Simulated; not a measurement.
# Bands by layer and vacuum level of monolayer TiIN, part 2 of 4

How far below the vacuum do the levels of monolayer TiIN lie, and where along the normal do they sit?

DFT, r2SCAN, plane-wave PAW, default files, scalar-relativistic (the session's first sound run).

So far, gap on the k-mesh (eV): step 2 (the crystal that the slab is cut from) 0.335.

## (3) Relaxation

System of this step: TiIN. The cell holds 6 atoms: 2 I, 2 Ti and 2 N. Its edges and angles: a = 3.515 Å, b = 3.941 Å, c = 20.642 Å, α = 90.0°, β = 90.0°, γ = 90.0°. It derives from TiIN. How the cell was made: sheets cut from a layered crystal; 1 sheet. Regions: L1, 1 atom (1 I); L2, 2 atoms (1 N and 1 Ti); L3, 2 atoms (1 Ti and 1 N); rest, 1 atom (1 I). Vacuum lies along c.

Levels and vacuum steps follow bond lengths, so the atoms are relaxed first. A dispersion term is on.

Input file input.yaml:

```yaml
crystal:
  lattice:
    - [3.515, 0.0, 0.0]
    - [0.0, 3.941, 0.0]
    - [0.0, 0.0, 20.64165]
  atoms:
    - { symbol: I, position: [0.5, 0.5, 0.636656953] }
    - { symbol: Ti, position: [0.0, 0.5, 0.534706528], spin: -0.6 }
    - { symbol: "N", position: [0.0, 0.0, 0.513014948] }
    - { symbol: "N", position: [0.5, 0.5, 0.486985052] }
    - { symbol: Ti, position: [0.5, 0.0, 0.465293472], spin: 0.6 }
    - { symbol: I, position: [0.0, 0.0, 0.363343047] }
magnetization:
  spin_polarized: true
kpoints:
  mp_grid: { grid: [6, 6, 1] }
scf:
  occupations: { method: fermi_dirac, width: 0.02 }
  n_extra_bands: 8
hamiltonian:
  xc: r2scan
  pseudopotentials: { kind: paw }
  dispersion: d3bj
output:
  forces: true
  write_potential: true
  volumetric_format: []
relax:
  f_tol: 0.03
  max_steps: 45
```

On the command line:

```console
$ dft run input.yaml --threads 4 --pin off --max-ram 12288MiB --backend cpu --events-out ev --progress --plain --runs-dir out
```

Numbers of over 12 decimals in the logs are rounded to 6 here.

The log of the run:

```text
Warning: the engine holds no damping parameters fitted to this dispersion correction and functional, so the run takes those fitted to r2scan beside the three-body term, which d3bj leaves out (hamiltonian.dispersion, under Limitations)
[...]
Crystal: 6 atoms, lattice volume = 285.941 Å³
Basis set: ecut = 500 eV, 7305 PW (Γ), exchange–correlation on 108×120×640 points (64 copies of the dense FFT grid, shifted against one another)
Bands: 42, of which v1, the nominal top of the filled ones, is band 34 counted from 1 (33 counted from 0)
Symmetry: 4 space group operations
[...]
k-points: 16 of 36
[...]
Starting moments: Σ|m| = 1.2 μB on 2 of 6 sites
Starting magnetic order: antiferromagnet; an inversion exchanges its spin sublattices: spin-degenerate at every k-point
[...]
SCF iter   1: F=—  HF=-20851.218813 eV  |F-HF|=—  |Δ(HF+E_count)|=         —  Δρ=4.44e-2 (↑4.44e-2 ↓4.44e-2)  dr2=3.54e1  dr2_τ=6.03e-1  dr2_m=1.66e-1  M=-0.000 μB ∫|m|=0.558 μB  β_m=0.30  ethr=3.10e-3  ⟨swp⟩=9.4  Hψ=6131  notcnv=0
[...]
spin=Collinear: Resta preconditioning applied to the charge; magnetization (m = ρ↑ − ρ↓) channel mixes plain (no charge-response kernel on spin).
SCF iter   2: F=—  HF=-20843.583118 eV  |F-HF|=—  |Δ(HF+E_count)|=    7.64e0  Δρ=1.63e-2 (↑1.63e-2 ↓1.63e-2)  dr2=3.42e0  dr2_τ=1.30e-1  dr2_m=1.05e-1  M=0.000 μB ∫|m|=0.437 μB  β_m=0.30  ethr=3.10e-3  ⟨swp⟩=4.1  Hψ=3310  notcnv=0  defer=80  κ⁻¹=1.0e0(r=1)
[...]
SCF iter  13: F=-20843.156905 eV  HF=-20843.156905 eV  |F-HF|=1.82e-8  |Δ(HF+E_count)|=   5.19e-7  Δρ=4.42e-6 (↑4.42e-6 ↓4.39e-6)  dr2=2.20e-7  dr2_τ=2.59e-9  dr2_m=7.26e-9  M=0.000 μB ∫|m|=0.000 μB  ethr=4.27e-10  ⟨swp⟩=8.0  Hψ=9250  notcnv=0
WARN: the starting moments were not kept: the SCF closed with an absolute magnetisation of 2.3e-4 μB, where they sum to 1.2 μB in size (2 sites). That is at most 0.1 of that sum. Measured as dr2_m measures the in/out step, that magnetisation stands 3.4e-9 eV from none, at or under the dr2_threshold of 2.3e-5 eV: it is no larger than a step whose dr2_m would equal this threshold. The system may hold no moment; this SC [...]
SCF 1 converged in 13 iterations: F = -20843.156905 eV  dr2 = 2.20e-7
[...]
relax step   1: F+E_penalty+E_count = -20843.15690512 eV  Δ(F+E_penalty+E_count) = +0.000e0 eV  max|allowed force component| = 7.771e-1 eV/Å  Δτ_max = 0.0000 Å  (13 SCF iters, dr2 threshold 2.25e-5 eV, accepted)
[...]
Starting moments: Σ|m| = 1.2 μB on 2 of 6 sites; this step starts from the density that it was given
[...]
iter 1 solved again at ethr=4.75e-4 eV; its pass at ethr=3.10e-3 eV (dr2=3.23e-1 eV) is discarded
[...]
SCF iter   2: F=—  HF=-20843.167834 eV  |F-HF|=—  |Δ(HF+E_count)|=   7.42e-3  Δρ=1.56e-3 (↑1.56e-3 ↓1.56e-3)  dr2=2.05e-2  dr2_τ=3.92e-4  dr2_m=3.60e-5  M=-0.000 μB ∫|m|=0.002 μB  β_m=0.30  ethr=4.75e-4  ⟨swp⟩=2.4  Hψ=1994  notcnv=0  defer=92  κ⁻¹=1.0e0(r=1)
[...]
spin=Collinear: LDOS preconditioning applied to the charge; magnetization (m = ρ↑ − ρ↓) channel mixes plain (no charge-response kernel on spin).
SCF iter   3: F=—  HF=-20843.170056 eV  |F-HF|=—  |Δ(HF+E_count)|=   2.22e-3  Δρ=1.04e-3 (↑1.04e-3 ↓1.04e-3)  dr2=7.65e-3  dr2_τ=6.16e-5  dr2_m=1.85e-5  M=0.000 μB ∫|m|=0.001 μB  β_m=0.30  ethr=3.02e-5  ⟨swp⟩=2.1  Hψ=2047  notcnv=0  defer=92  κ⁻¹=1.2e-2(r=2)
[...]
SCF iter   7: F=-20843.172738 eV  HF=-20843.172735 eV  |F-HF|=3.16e-6  |Δ(HF+E_count)|=   2.48e-5  Δρ=2.44e-5 (↑2.44e-5 ↓2.44e-5)  dr2=3.64e-6  dr2_τ=4.06e-8  dr2_m=7.46e-9  M=0.000 μB ∫|m|=0.000 μB  ethr=3.65e-8  ⟨swp⟩=9.6  Hψ=10467  notcnv=0
the starting moments were not kept: the SCF closed with an absolute magnetisation of 4.9e-5 μB, where they sum to 1.2 μB in size (2 sites). That is at most 0.1 of that sum. Measured as dr2_m measures the in/out step, that magnetisation stands 3.9e-10 eV from none, at or under the dr2_threshold of 3.8e-5 eV: it is no larger than a step whose dr2_m would equal this threshold.
SCF 2 converged in 7 iterations: F = -20843.172738 eV  dr2 = 3.64e-6
relax step   2: F+E_penalty+E_count = -20843.17273835 eV  Δ(F+E_penalty+E_count) = -1.583e-2 eV  max|allowed force component| = 6.029e-1 eV/Å  Δτ_max = 0.1746 Å  (7 SCF iters, dr2 threshold 3.77e-5 eV, accepted)
SCF iter   1: F=—  HF=-20843.137507 eV  |F-HF|=—  |Δ(HF+E_count)|=         —  Δρ=1.35e-3 (↑1.35e-3 ↓1.35e-3)  dr2=4.38e-2  dr2_τ=3.27e-2  dr2_m=1.52e-4  M=0.000 μB ∫|m|=0.003 μB  β_m=0.30  ethr=1.28e-3  ⟨swp⟩=4.0  Hψ=2744  notcnv=0  defer=96
[...]
SCF iter   7: F=-20843.233338 eV  HF=-20843.233331 eV  |F-HF|=6.39e-6  |Δ(HF+E_count)|=   1.98e-5  Δρ=1.50e-5 (↑1.50e-5 ↓1.50e-5)  dr2=3.52e-6  dr2_τ=1.51e-8  dr2_m=1.06e-8  M=-0.000 μB ∫|m|=0.000 μB  ethr=2.13e-8  ⟨swp⟩=9.2  Hψ=10433  notcnv=0
[...]
SCF 3 converged in 7 iterations: F = -20843.233338 eV  dr2 = 3.52e-6
relax step   3: F+E_penalty+E_count = -20843.23333770 eV  Δ(F+E_penalty+E_count) = -6.060e-2 eV  max|allowed force component| = 1.164e-1 eV/Å  Δτ_max = 0.0891 Å  (7 SCF iters, dr2 threshold 2.27e-5 eV, accepted)
[...]
relax step   4: F+E_penalty+E_count = -20843.23534890 eV  Δ(F+E_penalty+E_count) = -2.011e-3 eV  max|allowed force component| = 6.345e-2 eV/Å  Δτ_max = 0.0147 Å  (9 SCF iters, accepted)
SCF iter   1: F=—  HF=-20843.236023 eV  |F-HF|=—  |Δ(HF+E_count)|=         —  Δρ=2.16e-4 (↑2.16e-4 ↓2.16e-4)  dr2=6.25e-4  dr2_τ=5.85e-4  dr2_m=1.44e-7  M=-0.000 μB ∫|m|=0.000 μB  β_m=0.30  ethr=4.45e-6  ⟨swp⟩=2.4  Hψ=2550  notcnv=0  defer=88
[...]
SCF iter   8: F=-20843.235854 eV  HF=-20843.235854 eV  |F-HF|=7.59e-9  |Δ(HF+E_count)|=   2.11e-8  Δρ=1.54e-6 (↑1.54e-6 ↓1.54e-6)  dr2=2.05e-8  dr2_τ=3.80e-10  dr2_m=2.21e-12  M=0.000 μB ∫|m|=0.000 μB  ethr=6.45e-11  ⟨swp⟩=6.8  Hψ=8284  notcnv=0
[...]
SCF 5 converged in 8 iterations: F = -20843.235854 eV  dr2 = 2.05e-8
relax step   5: F+E_penalty+E_count = -20843.23585415 eV  Δ(F+E_penalty+E_count) = -5.052e-4 eV  max|allowed force component| = 2.492e-3 eV/Å  Δτ_max = 0.0073 Å  (8 SCF iters, accepted)
NSCF: frozen V_eff on 16 k-points
the band table was solved once a step of the walk had ended and its energy, with any forces and stress, was formed, with the checks that follow a solve (7389 applications of the Hamiltonian). They found nothing against the state; the energy, forces and stress were not computed again (output.eigenvalues in the input reference)
[...]
SCF iter   2: F=-20843.235854 eV  HF=-20843.235854 eV  |F-HF|=8.82e-9  |Δ(HF+E_count)|=   6.07e-9  Δρ=1.29e-6 (↑1.29e-6 ↓1.29e-6)  dr2=1.71e-8  dr2_τ=2.78e-10  dr2_m=1.21e-12  M=0.000 μB ∫|m|=0.000 μB  ethr=1.15e-11  ⟨swp⟩=6.2  Hψ=7180  notcnv=0
[...]
SCF 6 converged in 2 iterations: F = -20843.235854 eV  dr2 = 1.71e-8
[...]
WARN: The output density's exchange-correlation potential varies sharply where the density is thin. Do not read a vacuum level from v_tot or v_xc, or from such a field of the output density. On a cell that repeats whose density bears no net charge and no dipole along the vacuum's axis use v_es (v_loc + v_h of the components); under efield.dipole_correction with no amplitude use v_es + v_field, which holds any externa [...]
SCF converged after 2 iterations
Stability not checked: this state was not tested for a lower state beside it, because the mixer in use, unlike msr1, does not test its closes by its own steps (another_mixer; see scf.mixing.algorithm and scf.lower_state_search)
Magnetization: 0.0000 μB (34.0000 up, 34.0000 down)
Absolute magnetization: 0.0000 μB (∫|ρ↑−ρ↓|, with the PAW one-centre terms)
[...]
Per-site moments (μB) at R_I (Å): [(3.019307477983975e-8, 1.159294), (-3.9242097833048264e-8, 0.828779), (2.707196661512436e-9, 0.828779), (8.904845474261896e-9, 0.828779), (3.3450358650227046e-8, 0.828779), (-3.775019029719445e-8, 1.159294)]
Free energy (F): -20843.235854 eV
[...]
Internal energy: -20843.235544 eV  (E = F + TS)
E sigma→0 (E₀):  -20843.235699 eV
Entropy (-TS):   -0.000310 eV (-0.052 meV/atom)
Fermi energy:    0.593889 eV
[...]
--- Forces (eV/Å), atoms counted from 1 ---
  atom   1  I     -0.00000000     0.00000000    -0.00033821
  atom   2  Ti     0.00000000     0.00000000     0.00248783
  atom   3  N      0.00000000     0.00000000     0.00102590
  atom   4  N     -0.00000000    -0.00000000    -0.00102495
  atom   5  Ti    -0.00000000     0.00000000    -0.00248844
  atom   6  I      0.00000000     0.00000000     0.00033800
  max |Σ_I F_I| component: 1.31e-7 eV/Å
--- Band table (eV; the first three rows and the last of 32) ---
  k-point 0 ↑: bands = [... 30 lower, -0.6492, -0.1871, 0.0358, 0.5253, 0.6625, 2.4191, 2.4498, 2.8233, ... 4 higher]
  k-point 1 ↑: bands = [... 30 lower, -1.1215, -0.8137, 0.0858, 0.2932, 1.3665, 2.0443, 2.5329, 2.5524, ... 4 higher]
  k-point 2 ↑: bands = [... 30 lower, -1.5536, -1.4111, 0.1978, 0.2813, 2.0008, 2.1673, 2.2091, 2.7476, ... 4 higher]
  k-point 15 ↓: bands = [... 30 lower, -1.6852, -1.6852, -1.5759, -1.5759, 1.8056, 1.8056, 2.6876, 2.6876, ... 4 higher]
--- Relaxed structure (5 steps of the walk, 5 accepted, 0 SCFs on fresh bases) ---
  F+E_penalty+E_count = -20843.23585415 eV   max|allowed force component| = 2.492e-3 eV/Å
  atoms:
    - { symbol: I, position: [0.500000, 0.500000, 0.640169] }
    - { symbol: Ti, position: [-7.650989190717885e-19, 0.500000, 0.533924] }
    - { symbol: N, position: [1.864546890090652e-18, 0, 0.514922] }
    - { symbol: N, position: [0.500000, 0.500000, 0.485078] }
    - { symbol: Ti, position: [0.500000, 0, 0.466076] }
    - { symbol: I, position: [-3.435097273746466e-18, 0, 0.359831] }
```

Run time: 85 s. Hardware: 4 threads of Intel Xeon Platinum 8375C at 2.90GHz (Ice Lake), shared host; peak memory 1.6 GiB.

Step by step:

```tsv
step	energy less that of the first step (eV)	largest force component (eV/Å)
1	0.0000	0.7771
2	-0.0158	0.6029
3	-0.0764	0.1164
4	-0.0784	0.0634
5	-0.0789	0.0025
```

Forces are held to the 4 operations that the run works with; a distortion that breaks them can't arise in this run.

The atoms that moved most (Å):

```tsv
atom	dx	dy	dz	length
I1	0.000	0.000	0.073	0.073
I6	0.000	0.000	-0.073	0.073
N4	0.000	0.000	-0.039	0.039
N3	0.000	0.000	0.039	0.039
Ti5	0.000	0.000	0.016	0.016
Ti2	0.000	0.000	-0.016	0.016
```

Final coordinates:

```cif
data_structure
_symmetry_space_group_name_H-M 'P 1'
_symmetry_Int_Tables_number 1
_cell_length_a 3.5150
_cell_length_b 3.9410
_cell_length_c 20.6416
_cell_angle_alpha 90.000
_cell_angle_beta 90.000
_cell_angle_gamma 90.000
_cell_volume 285.94
loop_
_atom_site_label
_atom_site_type_symbol
_atom_site_fract_x
_atom_site_fract_y
_atom_site_fract_z
_atom_site_occupancy
I1 I 0.50000 0.50000 0.64017 1
Ti2 Ti 0.00000 0.50000 0.53392 1
N3 N 0.00000 0.00000 0.51492 1
N4 N 0.50000 0.50000 0.48508 1
Ti5 Ti 0.50000 0.00000 0.46608 1
I6 I 0.00000 0.00000 0.35983 1
```

A gap read on the k-mesh alone can miss the band edges.

Numbers from this step:

```yaml
free_energy: -20843.2359 eV
energy_at_zero_smearing: -20843.2357 eV
fermi_energy: 0.5939 eV
symmetry_operations: 4
gap_on_the_k_mesh: 0.1372 eV
ionisation_potential_upper_face: 5.532 eV
upper_vacuum_level_less_the_lowest_empty_level_kohn_sham_affinity: 5.395 eV
ionisation_potential_lower_face: 5.532 eV
```

The relaxation ends 13 meV an atom lower, with a largest force component of 0.0025 eV/Å. The starting moments have collapsed: the run ends non-magnetic.

## (4) Bands by layer

The main run: bands along the zone's path, the projected DOS and the planar potential.

Input file input.yaml:

```yaml
crystal:
  lattice:
    - [3.515, 0.0, 0.0]
    - [0.0, 3.941, 0.0]
    - [0.0, 0.0, 20.64165]
  atoms:
    - { symbol: I, position: [0.5, 0.5, 0.6401694709] }
    - { symbol: Ti, position: [0.0, 0.5, 0.5339241853], spin: -0.6 }
    - { symbol: "N", position: [0.0, 0.0, 0.5149215179] }
    - { symbol: "N", position: [0.5, 0.5, 0.4850784805] }
    - { symbol: Ti, position: [0.5, 0.0, 0.4660758156], spin: 0.6 }
    - { symbol: I, position: [0.0, 0.0, 0.3598305297] }
magnetization:
  spin_polarized: true
kpoints:
  mp_grid: { grid: [8, 8, 1] }
scf:
  occupations: { method: fermi_dirac, width: 0.02 }
  n_extra_bands: 9
hamiltonian:
  xc: r2scan
  pseudopotentials: { kind: paw }
output:
  forces: true
  write_potential: true
  volumetric_format: []
  efg: { contact_densities: true }
  dos:
    projected: true
    de: 0.05
    e_range: [-30, 12]
    method: { smearing: { sigma: 0.12, scheme: gaussian } }
  eigenstates:
    kpoints:
      - [0.5, 0.0, 0.0]
      - [0.45833333, 0.0, 0.0]
      - [0.41666667, 0.0, 0.0]
      - [0.375, 0.0, 0.0]
      - [0.33333333, 0.0, 0.0]
      - [0.29166667, 0.0, 0.0]
      # [... 40 more points ...]
      - [0.5, 0.08333333, 0.0]
      - [0.5, 0.04166667, 0.0]
    e_range: [-8.0, 6.0]
    unfold:
      supercell_matrix: [[1, 0, 0], [0, 1, 0], [0, 0, 1]]
      layers:
        axis: 3
        edges: [0.166047, 0.429298, 0.569367, 0.569467, 0.833952]
```

The log of the run:

```text
[...]
Crystal: 6 atoms, lattice volume = 285.941 Å³
Basis set: ecut = 500 eV, 7305 PW (Γ), exchange–correlation on 108×120×640 points (64 copies of the dense FFT grid, shifted against one another)
Bands: 43, of which v1, the nominal top of the filled ones, is band 34 counted from 1 (33 counted from 0)
Symmetry: 4 space group operations
[...]
k-points: 25 of 64
[...]
Starting moments: Σ|m| = 1.2 μB on 2 of 6 sites
[...]
SCF iter   1: F=—  HF=-20850.501056 eV  |F-HF|=—  |Δ(HF+E_count)|=         —  Δρ=4.39e-2 (↑4.39e-2 ↓4.39e-2)  dr2=3.56e1  dr2_τ=5.96e-1  dr2_m=1.44e-1  M=-0.000 μB ∫|m|=0.600 μB  β_m=0.30  ethr=3.10e-3  ⟨swp⟩=8.8  Hψ=9923  notcnv=0
[...]
SCF iter  16: F=-20842.515756 eV  HF=-20842.515756 eV  |F-HF|=3.27e-10  |Δ(HF+E_count)|=   3.59e-9  Δρ=3.23e-7 (↑3.23e-7 ↓3.21e-7)  dr2=1.23e-9  dr2_τ=1.50e-11  dr2_m=4.47e-11  M=-0.000 μB ∫|m|=0.000 μB  ethr=2.09e-12  ⟨swp⟩=15.6  Hψ=15864  notcnv=0
SCF 1 converged in 16 iterations: F = -20842.515756 eV  dr2 = 1.23e-9
[...]
SCF converged after 16 iterations
Magnetization: -0.0000 μB (34.0000 up, 34.0000 down)
Absolute magnetization: 0.0000 μB (∫|ρ↑−ρ↓|, with the PAW one-centre terms)
[...]
Per-site moments (μB) at R_I (Å): [(6.061001354061479e-7, 1.159294), (6.249430483639621e-7, 0.828779), (-1.4133811049836079e-6, 0.828779), (1.4326982634973968e-6, 0.828779), (-6.404161486331297e-7, 0.828779), (-6.029079591823787e-7, 1.159294)]
Free energy (F): -20842.515756 eV
[...]
Internal energy: -20842.515587 eV  (E = F + TS)
E sigma→0 (E₀):  -20842.515671 eV
Entropy (-TS):   -0.000169 eV (-0.028 meV/atom)
Fermi energy:    0.593648 eV
[...]
--- Forces (eV/Å), atoms counted from 1 ---
  atom   1  I      0.00000000     0.00000000     0.05480314
  atom   2  Ti     0.00000000     0.00000000     0.00826855
  atom   3  N      0.00000000     0.00000000     0.01194791
  atom   4  N     -0.00000000    -0.00000000    -0.01194938
  atom   5  Ti    -0.00000000    -0.00000000    -0.00826891
  atom   6  I     -0.00000000     0.00000000    -0.05480223
  max |Σ_I F_I| component: 9.15e-7 eV/Å
[...]
atom   1  I  V_zz =   -24.535728   η = 0.0568   by run symmetry: allowed
            electrostatic potential = -8880.730698 V   contact ρ = 1602959.954558 e/Å³   contact ρ_s (e/Å³): all electrons +0.000001, valence -0.000004
  atom   2  Ti V_zz =    +7.379336   η = 0.4814   by run symmetry: allowed
[...]
atom   3  N  V_zz =    -0.616672   η = 0.7641   by run symmetry: allowed
[...]
atom   4  N  V_zz =    -0.616672   η = 0.7641   by run symmetry: allowed
[...]
atom   5  Ti V_zz =    +7.379336   η = 0.4814   by run symmetry: allowed
[...]
atom   6  I  V_zz =   -24.535734   η = 0.0568   by run symmetry: allowed
[...]
--- Band table (eV; the first three rows and the last of 50) ---
  k-point 0 ↑: bands = [... 30 lower, -0.6500, -0.1894, 0.0352, 0.5242, 0.6631, 2.4202, 2.4512, 2.8246, ... 5 higher]
  k-point 1 ↑: bands = [... 30 lower, -0.9644, -0.5959, 0.0642, 0.3250, 1.1459, 2.0907, 2.5549, 2.7320, ... 5 higher]
  k-point 2 ↑: bands = [... 30 lower, -1.3200, -1.2482, 0.1387, 0.2728, 1.8132, 2.1186, 2.1983, 2.5643, ... 5 higher]
  k-point 24 ↓: bands = [... 30 lower, -1.6863, -1.6863, -1.5767, -1.5767, 1.8063, 1.8063, 2.6889, 2.6889, ... 5 higher]
```

It took 2.4 min on 4 threads; peak memory 1.9 GiB; 9.3 min of CPU time.

Numbers from this step:

```yaml
free_energy: -20842.5158 eV
energy_at_zero_smearing: -20842.5157 eV
fermi_energy: 0.5936 eV
gap_on_the_k_mesh: 0.1389 eV
ionisation_potential_upper_face: 5.534 eV
ionisation_potential_lower_face: 5.534 eV
```

A(k,E), total, spin up over k along the path and E. Zero: valence-band maximum.

Ten even steps from '_' (0.05 eV⁻¹) to '@' (5.10 eV⁻¹), each cell a mean:
```
====--====------::----::::--====++====**%%@@@@@@%%##++++++==
##########********==----==++==--::::::::----------++******##
##%%@@@@##******++****++++++==++++++++++======++++======**##
****++==--::..::::--==****++++++++++++==----======++##%%##**
..........::..__....--::..............::--------------::....
__________..::::::::..______________________________________
::....______::====--::::::::--::________________________..::
======--::..==++========--------::____________________::====
....::--==**##++==--....______..--..______________..--==....
----------**======++==::....__....==::..........::****++==--
====--==****--::::--==============**##**######%%%%++--::----
------++##====------====::::::::::==%%++++++++==----========
--::--==--::--========++++==========--==::::--==++----::----
--======..........::------::::::......++%%@@%%++::......::::
++++##--::::------------==++--::--++##@@%%##**####**++******
%%@@%%%%##++========++**##%%@@%%####++::..::----==++##%%%%%%
--::::::--====------::::::--**##**--....________..::==++==--
__________....::::::::::::::....::====--........--==::..____
______________________..____________..--========--..________
__________________________________________......____________
____________________________________________________________
____________________________________________________________
```
Columns: k along the path (Å⁻¹) from 0 to 3.38 (not evenly spaced); rows upwards: E (eV) from -7.63 to 3.19.

[end of part 2 of 4]

[Logs are printed without paths, hosts, clocks, repeated set-up lines and the standing remarks that a program may print on its own settings, such as how far it seeks lower states.]

[Hosts, paths, dates, database ids (printed as entryN), source tags and the programs' standing remarks are cut or masked in the printed files.]

[Maps of the electrostatic potential energy from the program leave out the sawtooth potential of an applied field or a dipole correction, so their vacuum need not be flat; work functions include it.]
